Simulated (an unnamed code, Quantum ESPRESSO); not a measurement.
# BeSe (F-43m): third-order response, part 2 of 3

Aim: Raman and infrared lines of BeSe (F-43m).

Quantum ESPRESSO 8.0 development, patched; DFT LDA, scalar-relativistic, plane waves, PseudoDojo norm-conserving pseudopotentials.

So far. Step 2 (A probe with smearing): A gap of 2.4 eV opens on this mesh, so the crystal is taken as an insulator; the start stands at 0.68 GPa. Step 4 (Ground state): The cell stands at -0.0060 GPa, close enough for phonons. The relaxed cell has a = 5.082 Å (conventional setting).

The database entry behind the starting cell differs from later determinations by our own check (about 1.3 % short), so it need not match the best structure at ambient conditions.

### Step 5. Linear response at Γ

At q = 0 one unit cell holds all displacements; symmetry groups them into irreducible representations that are solved one by one. The response to a field gives ε∞ and the Born charges, which polar modes need. Third-order response adds the Raman tensors.

ph.in

```
phonons
&inputph
   prefix = 'x'
   outdir = './tmp'
   fildyn = 'g.dyn'
   tr2_ph = 1.0d-18
   epsil = .true.
   lraman = .true.
   elop = .true.
/
0.000000000000 0.000000000000 0.000000000000
```

Started as:

```sh
OMP_NUM_THREADS=1 mpirun -n 2 ph.x -nk 2 -in ph.in > ph.out
```

Output:

```text
[banners, grids, parts of the stress and lines that vanish by symmetry left out]
[banner, memory and clock lines left out]
Program PHONON v.8.0dev

     Dynamical matrices for q-points given in input
     (   1q-points):
       N         xq(1)         xq(2)         xq(3)
       1   0.000000000   0.000000000   0.000000000

     ./tmp/x.save/

     IMPORTANT: XC functional enforced from input :
     Exchange-correlation= PW
                           (   1   4   0   0   0   0   0)
     Any further DFT definition will be discarded
     Please, verify this is what you really want

     G-vector sticks info

     Reading collected, re-writing distributed wavefunctions in ./tmp/

     Number and degeneracy of irreps per q-point
       N         xq(1)         xq(2)         xq(3)   N irreps
       1   0.000000000   0.000000000   0.000000000       2
        3   3

     Calculation of q =    0.0000000   0.0000000   0.0000000

     phonons

     bravais-lattice index     =            2
     lattice parameter (alat)  =       9.6032  a.u.
     unit-cell volume          =     221.4029 (a.u.)^3
     number of atoms/cell      =            2
     number of atomic types    =            2
     kinetic-energy cut-off    =      88.0000  Ry
     charge density cut-off    =     352.0000  Ry
     convergence threshold     =      1.0E-18
     beta                      =       0.7000
     number of iterations used =            4
     Exchange-correlation= PW
                           (   1   4   0   0   0   0   0)

     celldm(1)=    9.60317  celldm(2)=    0.00000  celldm(3)=    0.00000
     celldm(4)=    0.00000  celldm(5)=    0.00000  celldm(6)=    0.00000

     crystal axes: (cart. coord. in units of alat)
               a(1) = ( -0.5000  0.0000  0.5000 )
               a(2) = (  0.0000  0.5000  0.5000 )
               a(3) = ( -0.5000  0.5000  0.0000 )

     reciprocal axes: (cart. coord. in units 2 pi/alat)
               b(1) = ( -1.0000 -1.0000  1.0000 )
               b(2) = (  1.0000  1.0000  1.0000 )
               b(3) = ( -1.0000  1.0000 -1.0000 )

     Atoms inside the unit cell:

     Cartesian axes

     site n.  atom      mass           positions (alat units)
        1  Be      9.0122   tau(    1) = (    0.00000    0.00000    0.00000  )
        2  Se     78.9710   tau(    2) = (   -0.25000    0.25000    0.25000  )

     Computing dynamical matrix for
                    q = (   0.0000000   0.0000000   0.0000000 )

     25 Sym.Ops. (with q -> -q+G )

     G cutoff =  822.2649  (  24693 G-vectors)     FFT grid: ( 45, 45, 45)
     number of k points=    29
                       cart. coord. in units 2pi/alat
        k(    1) = (   0.0000000   0.0000000   0.0000000), wk =   0.0039062
        k(    2) = (  -0.1250000   0.1250000  -0.1250000), wk =   0.0312500
        k(    3) = (  -0.2500000   0.2500000  -0.2500000), wk =   0.0312500
        [... further k-points left out ...]

     PseudoPot. # 1 for Be read from file:
     ./pseudo/Be.upf
     Pseudo is Norm-conserving, Zval =  4.0

     PseudoPot. # 2 for Se read from file:
     ./pseudo/Se.upf
     Pseudo is Norm-conserving + core correction, Zval = 16.0

     Mode symmetry, T_d (-43m)  point group:

     Electric field:
     Dielectric constant
     Born effective charges as d Force / d E
     Raman tensor
     Electro-optic tensor

     Atomic displacements:
     There are    2 irreducible representations

     Representation     1      3 modes -  To be done

     Representation     2      3 modes -  To be done

     Alpha used in Ewald sum =   2.8000

     Electric Fields Calculation

     The passes end when |ddv_scf|^2 is under  6.1E-20 (on this mesh; tr2_ph alone asks  1.0E-18)

      iter #   1   av.it.:   6.9
      thresh= 1.000E-02 alpha_mix =  0.700 |ddv_scf|^2 =  6.413E-08

      [... iterations left out ...]
      iter #   8   av.it.:  13.8
      thresh= 3.246E-11 alpha_mix =  0.700 |ddv_scf|^2 =  1.617E-21

     End of electric fields calculation

          Dielectric constant in cartesian axis

          (       6.157187913       0.000000000      -0.000000000 )
          (      -0.000000000       6.157187913       0.000000000 )
          (      -0.000000000       0.000000000       6.157187913 )

          Effective charges (d Force / dE) in cartesian axis without acoustic sum rule applied (asr)

           atom    1  Be    Mean Z*:        1.47911
      Ex  (        1.47911       -0.00000       -0.00000 )
      Ey  (        0.00000        1.47911        0.00000 )
      Ez  (       -0.00000       -0.00000        1.47911 )
           atom    2  Se    Mean Z*:       -1.49403
      Ex  (       -1.49403        0.00000       -0.00000 )
      Ey  (        0.00000       -1.49403        0.00000 )
      Ez  (        0.00000        0.00000       -1.49403 )

          Effective charges Sum: Mean:       -0.01491
             -0.01491        0.00000        0.00000
              0.00000       -0.01491        0.00000
             -0.00000        0.00000       -0.01491

          Effective charges (d Force / dE) in cartesian axis with asr applied:
           atom    1  Be    Mean Z*:        1.48657
      E*x (        1.48657       -0.00000        0.00000 )
      E*y (       -0.00000        1.48657       -0.00000 )
      E*z (       -0.00000       -0.00000        1.48657 )
           atom    2  Se    Mean Z*:       -1.48657
      E*x (       -1.48657        0.00000       -0.00000 )
      E*y (        0.00000       -1.48657        0.00000 )
      E*z (        0.00000        0.00000       -1.48657 )

     Calling punch_plot_e
     Writing on file  drho

     Computing Pc [DH,Drho] |psi>

     Derivative coefficient:  0.001000    Threshold: 1.00E-12
     Message from routine dhdrhopsi:
     some bands at k + dk did not converge to eth_ns: the Raman tensors may be inaccurate, compare with a run at another eth_ns or dek
     Non-scf  u_k: avg # of iterations = 14.1
     Non-scf Du_k: avg # of iterations = 31.6

          Dielectric constant from finite-differences

          (       6.157248722       0.000000000       0.000000000 )
          (       0.000000000       6.157248722      -0.000000000 )
          (       0.000000000       0.000000000       6.157248722 )

              Electro-optic tensor is defined as
            the derivative of the dielectric tensor
              with respect to one electric field
                 units are Rydberg a.u.

            to obtain the static chi^2 multiply by 1/2

            to convert to pm/Volt multiply per 2.7502

          Electro-optic tensor in cartesian axis:

          (       0.000000000       0.000000000       0.000000000 )
          (       0.000000000       0.000000000      -3.981584218 )
          (       0.000000000      -3.981584218      -0.000000000 )

          (       0.000000000       0.000000000      -3.981584218 )
          (       0.000000000      -0.000000000      -0.000000000 )
          (      -3.981584218       0.000000000      -0.000000000 )

          (       0.000000000      -3.981584218      -0.000000000 )
          (      -3.981584218       0.000000000      -0.000000000 )
          (       0.000000000       0.000000000      -0.000000000 )

          Electro-optic tensor: contribution #   1

          (       0.000000000      -0.000000000       0.000000000 )
          (       0.000000000      -0.000000000      -4.069431391 )
          (      -0.000000000      -4.069431391      -0.000000000 )

          (       0.000000000      -0.000000000      -4.069431391 )
          (       0.000000000       0.000000000       0.000000000 )
          (      -4.069431391      -0.000000000       0.000000000 )

          (      -0.000000000      -4.069431391       0.000000000 )
          (      -4.069431391      -0.000000000       0.000000000 )
          (       0.000000000       0.000000000      -0.000000000 )

          Electro-optic tensor: contribution #   2

          (       0.000000000       0.000000000       0.000000000 )
          (       0.000000000       0.000000000       0.087847173 )
          (       0.000000000       0.087847173      -0.000000000 )

          (       0.000000000       0.000000000       0.087847173 )
          (       0.000000000       0.000000000      -0.000000000 )
          (       0.087847173      -0.000000000       0.000000000 )

          (       0.000000000       0.087847173       0.000000000 )
          (       0.087847173       0.000000000      -0.000000000 )
          (       0.000000000      -0.000000000       0.000000000 )

     Computing Second order response

      iter #   1   av.it.:   9.5
      thresh= 1.000E-02 alpha_mix =  0.700 |ddv_scf|^2 =  1.534E-07

      [... iterations left out ...]
      iter #  10   av.it.:  14.5
      thresh= 3.873E-11 alpha_mix =  0.700 |ddv_scf|^2 =  1.197E-20

          Raman tensor (au^-1) in cartesian axis

           atom      1
          (       0.000000000      -0.000000000       0.000000000 )
          (      -0.000000000       0.000000000       0.759495297 )
          (       0.000000000       0.759495297       0.000000000 )

          (      -0.000000000      -0.000000000       0.759495297 )
          (      -0.000000000       0.000000000       0.000000000 )
          (       0.759495297       0.000000000      -0.000000000 )

          (       0.000000000       0.759495297      -0.000000000 )
          (       0.759495297       0.000000000      -0.000000000 )
          (       0.000000000      -0.000000000      -0.000000000 )

           atom      2
          (      -0.000000000      -0.000000000       0.000000000 )
          (      -0.000000000      -0.000000000      -0.758137209 )
          (      -0.000000000      -0.758137209       0.000000000 )

          (      -0.000000000      -0.000000000      -0.758137209 )
          (      -0.000000000      -0.000000000      -0.000000000 )
          (      -0.758137209      -0.000000000       0.000000000 )

          (       0.000000000      -0.758137209      -0.000000000 )
          (      -0.758137209       0.000000000       0.000000000 )
          (       0.000000000       0.000000000      -0.000000000 )

     Raman tensor (A^2)

     atom #    1    pol.  1
      0.279582970181E-15     -0.570577490166E-17      0.570577490166E-17
     -0.142644372541E-15      0.690398763101E-15      0.374714696379E+01
      0.142644372541E-15      0.374714696379E+01      0.178590754422E-14
     atom #    1    pol.  2
     -0.164896894658E-14     -0.163755739678E-14      0.374714696379E+01
     -0.108980300622E-14      0.542048615658E-15      0.553460165461E-15
[...]
atom #    1    pol.  3
[...]
atom #    2    pol.  1
[...]
atom #    2    pol.  2
[...]
atom #    2    pol.  3
[...]
0.155197077325E-14      0.639046788986E-15     -0.118680117955E-14

     Representation #   1 modes #   1   2   3

     Self-consistent Calculation

     The passes end when |ddv_scf|^2 is under  6.1E-20 (on this mesh; tr2_ph alone asks  1.0E-18)

      iter #   1   av.it.:   9.9
      thresh= 1.000E-02 alpha_mix =  0.700 |ddv_scf|^2 =  5.267E-06

      [... iterations left out ...]
      iter #   8   av.it.:  13.8
      thresh= 2.845E-10 alpha_mix =  0.700 |ddv_scf|^2 =  3.067E-20

     End of self-consistent calculation

     Convergence has been achieved

     Representation #   2 modes #   4   5   6

     Self-consistent Calculation

     The passes end when |ddv_scf|^2 is under  6.1E-20 (on this mesh; tr2_ph alone asks  1.0E-18)

      iter #   1   av.it.:   6.8
      thresh= 1.000E-02 alpha_mix =  0.700 |ddv_scf|^2 =  1.424E-07

      [... iterations left out ...]
      iter #   8   av.it.:  14.0
      thresh= 3.271E-10 alpha_mix =  0.700 |ddv_scf|^2 =  5.176E-20

     End of self-consistent calculation

     Convergence has been achieved

     Number of q in the star =    1
     List of q in the star:
          1   0.000000000   0.000000000   0.000000000

          Dielectric constant in cartesian axis

          (       6.157187913       0.000000000      -0.000000000 )
          (      -0.000000000       6.157187913       0.000000000 )
          (      -0.000000000       0.000000000       6.157187913 )

          Effective charges (d Force / dE) in cartesian axis without acoustic sum rule applied (asr)

           atom    1  Be    Mean Z*:        1.47911
      Ex  (        1.47911       -0.00000       -0.00000 )
      Ey  (        0.00000        1.47911        0.00000 )
      Ez  (       -0.00000       -0.00000        1.47911 )
           atom    2  Se    Mean Z*:       -1.49403
      Ex  (       -1.49403        0.00000       -0.00000 )
      Ey  (        0.00000       -1.49403        0.00000 )
      Ez  (        0.00000        0.00000       -1.49403 )

          Effective charges Sum: Mean:       -0.01491
             -0.01491        0.00000        0.00000
              0.00000       -0.01491        0.00000
             -0.00000        0.00000       -0.01491

          Effective charges (d Force / dE) in cartesian axis with asr applied:
           atom    1  Be    Mean Z*:        1.48657
      E*x (        1.48657       -0.00000        0.00000 )
      E*y (       -0.00000        1.48657       -0.00000 )
      E*z (       -0.00000       -0.00000        1.48657 )
           atom    2  Se    Mean Z*:       -1.48657
      E*x (       -1.48657        0.00000       -0.00000 )
      E*y (        0.00000       -1.48657        0.00000 )
      E*z (        0.00000        0.00000       -1.48657 )

     Diagonalizing the dynamical matrix

     q = (    0.000000000   0.000000000   0.000000000 )

 **************************************************************************
     freq (    1) =       0.009279 [THz] =       0.309524 [cm-1]
     freq (    2) =       0.009279 [THz] =       0.309524 [cm-1]
     freq (    3) =       0.009279 [THz] =       0.309524 [cm-1]
     freq (    4) =      15.685721 [THz] =     523.219347 [cm-1]
     freq (    5) =      15.685721 [THz] =     523.219347 [cm-1]
     freq (    6) =      15.685721 [THz] =     523.219347 [cm-1]
 **************************************************************************

     Mode symmetry, T_d (-43m)  point group:

     freq (   1-   3) =          0.3  [cm-1]   --> T_2  G_15 P_4   I+R
     freq (   4-   6) =        523.2  [cm-1]   --> T_2  G_15 P_4   I+R
```

Read from the output:

```
miss of the charge sum rule                                       : 0.01492 e
largest acoustic frequency at the zone centre before the sum rule : 0.31 cm⁻¹
highest optical zone-centre mode (no LO-TO term)                  : 523.2 cm⁻¹
lowest optical zone-centre mode                                   : 523.2 cm⁻¹
mean high-frequency dielectric constant                           : 6.157
largest Born charge in size (third of the trace)                  : 1.494 e
```

Born charge (rows field, columns displacement), before the sum rule (e), principal values of the symmetric part by kind of site:

| atom | atoms with these values | low | middle | high | mean |
| --- | --- | --- | --- | --- | --- |
| Be1 | 1 | 1.48 | 1.48 | 1.48 | 1.48 |
| Se2 | 1 | -1.49 | -1.49 | -1.49 | -1.49 |

In full for Be1:

```
1.48 0.00 0.00
0.00 1.48 0.00
0.00 0.00 1.48
```

High-frequency dielectric tensor:

```
6.16 0.00 0.00
0.00 6.16 0.00
0.00 0.00 6.16
```

The acoustic modes at Γ come out as far as 0.3 cm⁻¹ from zero, where they should vanish, a small numerical error; the Born charges miss their sum rule by 0.015 e, which is good.

### Step 6. Modes with the sum rule

A rigid shift of the crystal must cost nothing, but grids and finite bases break this; the acoustic sum rule is imposed before the matrix is diagonalised again. With Born charges the intensities follow, and the static dielectric tensor.

dynmat.in

```
&input
   fildyn = 'g.dyn'
   asr = 'simple'
   fileig = 'dynmat.eig'
   lperm = .true.
/
```

Started as:

```sh
dynmat.x -in dynmat.in > dynmat.out
```

Output:

```text
[banner, memory and clock lines left out]
Program DYNMAT v.8.0dev

     Reading Dynamical Matrix from file g.dyn
     ...Force constants read
     ...epsilon and Z* read
     ...Raman cross sections read
     A direction for q was not specified:TO-LO splitting will be absent

     Polarizability (A^3 units)
     multiply by 0.367774 for Clausius-Mossotti correction (not under assume_isolated = 'mt')
        13.464484   -0.000000   -0.000000
         0.000000   13.464484    0.000000
        -0.000000    0.000000   13.464484

     IR activities are in (D/A)^2/amu units
     Raman activities are in A^4/amu units
     multiply Raman by 0.018295 for Clausius-Mossotti correction (not under assume_isolated = 'mt')

# mode   [cm-1]    [THz]      IR          Raman   depol.fact
    1     -0.00   -0.0000    0.0000         0.0000    0.7500
    2      0.00    0.0000    0.0000         0.0000    0.7500
    3      0.00    0.0000    0.0000         0.0000    0.7500
    4    523.23   15.6859    6.3029        36.4387    0.7500
    5    523.23   15.6859    6.3029        36.4387    0.7500
    6    523.23   15.6859    6.3029        36.4387    0.7500

Electronic dielectric permittivity tensor (relative, adimensional)
         6.157188   -0.000000   -0.000000
         0.000000    6.157188    0.000000
        -0.000000    0.000000    6.157188

 ... with zone-center polar mode contributions
         7.653867    0.000000   -0.000000
         0.000000    7.653867    0.000000
        -0.000000    0.000000    7.653867
```

Read from the output:

* mean static dielectric constant: 7.654

Unit eigenvectors of the mass-weighted matrix after the sum rule; no LO-TO term. The modes at Γ (shares of kinetic energy by element, %):

| mode | frequency (cm⁻¹) | symmetry | Be % | Se % |
| --- | --- | --- | --- | --- |
| 1 | 0.0 | acoustic | 10 | 90 |
| 2 | 0.0 | acoustic | 10 | 90 |
| 3 | 0.0 | acoustic | 10 | 90 |
| 4 | 523.2 | T2 | 90 | 10 |
| 5 | 523.2 | T2 | 90 | 10 |
| 6 | 523.2 | T2 | 90 | 10 |

Displacements in mode 6 (523.2 cm⁻¹), the largest set to 1:
```
Be1  0.12  1.00 -0.06
Se2 -0.01 -0.11  0.01
```

Degenerate modes summed, no LO-TO term. Infrared lines, with heights relative to the strongest:

| position (cm⁻¹) | lines merged | label | IR intensity, relative |
| --- | --- | --- | --- |
| 523 | 3 | T2 | 100 |

Degenerate modes summed. Raman lines, with heights relative to the strongest:

| position (cm⁻¹) | lines merged | label | Raman activity, relative |
| --- | --- | --- | --- |
| 523 | 3 | T2 | 100 |

Static dielectric tensor (ions relaxed, fixed cell):

```
7.65 0.00 0.00
0.00 7.65 0.00
0.00 0.00 7.65
```

The rule moves no optical mode by more than 0.1 cm⁻¹.

### Step 7. Sum rules set otherwise (asr crystal)

The rule can be imposed in more than one way; the choices should agree where the raw error is small.

dynmat.in

```
&input
   fildyn = 'g.dyn'
   asr = 'crystal'
   fileig = 'dynmat.eig'
   lperm = .true.
/
```

Started as:

```sh
dynmat.x -in dynmat.in > dynmat.out
```

Output:

```text
[banner, memory and clock lines left out]
Program DYNMAT v.8.0dev

     Reading Dynamical Matrix from file g.dyn
     ...Force constants read
     ...epsilon and Z* read
     ...Raman cross sections read
     Acoustic Sum Rule: || Z*(ASR) - Z*(orig)|| =    1.826626E-02
     Acoustic Sum Rule: ||dyn(ASR) - dyn(orig)||=    1.311649E-05
     A direction for q was not specified:TO-LO splitting will be absent

     Polarizability (A^3 units)
     multiply by 0.367774 for Clausius-Mossotti correction (not under assume_isolated = 'mt')
        13.464484   -0.000000   -0.000000
         0.000000   13.464484    0.000000
        -0.000000    0.000000   13.464484

     IR activities are in (D/A)^2/amu units
     Raman activities are in A^4/amu units
     multiply Raman by 0.018295 for Clausius-Mossotti correction (not under assume_isolated = 'mt')

# mode   [cm-1]    [THz]      IR          Raman   depol.fact
    1     -0.00   -0.0000    0.0000         0.0000    0.7500
    2     -0.00   -0.0000    0.0000         0.0000    0.7500
    3      0.00    0.0000    0.0000         0.0000    0.7500
    4    523.23   15.6859    6.3029        36.4387    0.7500
    5    523.23   15.6859    6.3029        36.4387    0.7500
    6    523.23   15.6859    6.3029        36.4387    0.7500

Electronic dielectric permittivity tensor (relative, adimensional)
         6.157188   -0.000000   -0.000000
         0.000000    6.157188    0.000000
        -0.000000    0.000000    6.157188

 ... with zone-center polar mode contributions
         7.653866   -0.000000   -0.000000
        -0.000000    7.653866   -0.000000
        -0.000000   -0.000000    7.653866
```

Zone-centre frequencies as printed; negative means imaginary. Modes:

| mode | frequency (cm⁻¹) |
| --- | --- |
| 1 | 0 |
| 2 | 0 |
| 3 | 0 |
| 4 | 523.2 |
| 5 | 523.2 |
| 6 | 523.2 |

Against the first rule no mode moves by more than 0.1 cm⁻¹.

[end of part 2 of 3]

[Host names and launcher messages were left out of these logs when they were recorded.]

[Logs are printed without paths, hosts, clocks, repeated set-up lines and the standing remarks that a program may print on its own settings, such as how far it seeks lower states.]

[Hosts, paths, dates, database ids (printed as entryN), source tags and the programs' standing remarks are cut or masked in the printed files.]
